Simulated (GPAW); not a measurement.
Entries from a set of simulations; values are calculated unless marked as measured.

```cif
data_caf2
_symmetry_space_group_name_H-M 'Fm-3m'
_symmetry_Int_Tables_number 225
_cell_length_a 5.4620
_cell_length_b 5.4620
_cell_length_c 5.4620
_cell_angle_alpha 90.000
_cell_angle_beta 90.000
_cell_angle_gamma 90.000
_cell_volume 162.95
loop_
_atom_site_label
_atom_site_type_symbol
_atom_site_symmetry_multiplicity
_atom_site_Wyckoff_symbol
_atom_site_fract_x
_atom_site_fract_y
_atom_site_fract_z
_atom_site_occupancy
Ca1 Ca 4 a 0.00000 0.00000 0.00000 1
F1 F 8 c 0.25000 0.25000 0.75000 1
_calc_subject 'Dielectric function and optical constants of CaF2 (Fluorite)'
_calc_method 'DFT, LDA, plane-wave PAW (GPAW data sets), scalar-relativistic, RPA, optical limit (and 2 further levels or steps)'
_calc_program 'GPAW 26.7.0'
_calc_settings_of_one_run 'response mesh 10×10×10, line width 0.15 eV, local field cutoff 50 eV, cutoff 500 eV, RPA kernel'
_calc_cost '3 runs, 48 s in all on 1 thread of Arm Neoverse V1, shared host (the runs of this entry)'
_calc_notes 'In this version of GPAW the matrix elements of the optical limit are incomplete, which can lower ε − 1 by up to a tenth where first-row anions or d states rule, and shift it by more in d metals. Excitons and phonon-assisted transitions are missing; LDA gaps are as a rule too small, which pulls the onset down and ε∞ up.'
_calc_electronic_dielectric_constant_eps_infinity_mean_over_x_y_and_z_by_symmetry_where_fewer_were_run_rpa '2.24'
_calc_main_peak_of_im_epsilon_first_axis '10.1 eV'
```

[Machine, clock and banner lines and Python warnings are left out of the logs.]

[Logs are printed without paths, hosts, clocks, repeated set-up lines and the standing remarks that a program may print on its own settings, such as how far it seeks lower states.]

[Hosts, paths, dates, database ids (printed as entryN), source tags and the programs' standing remarks are cut or masked in the printed files.]
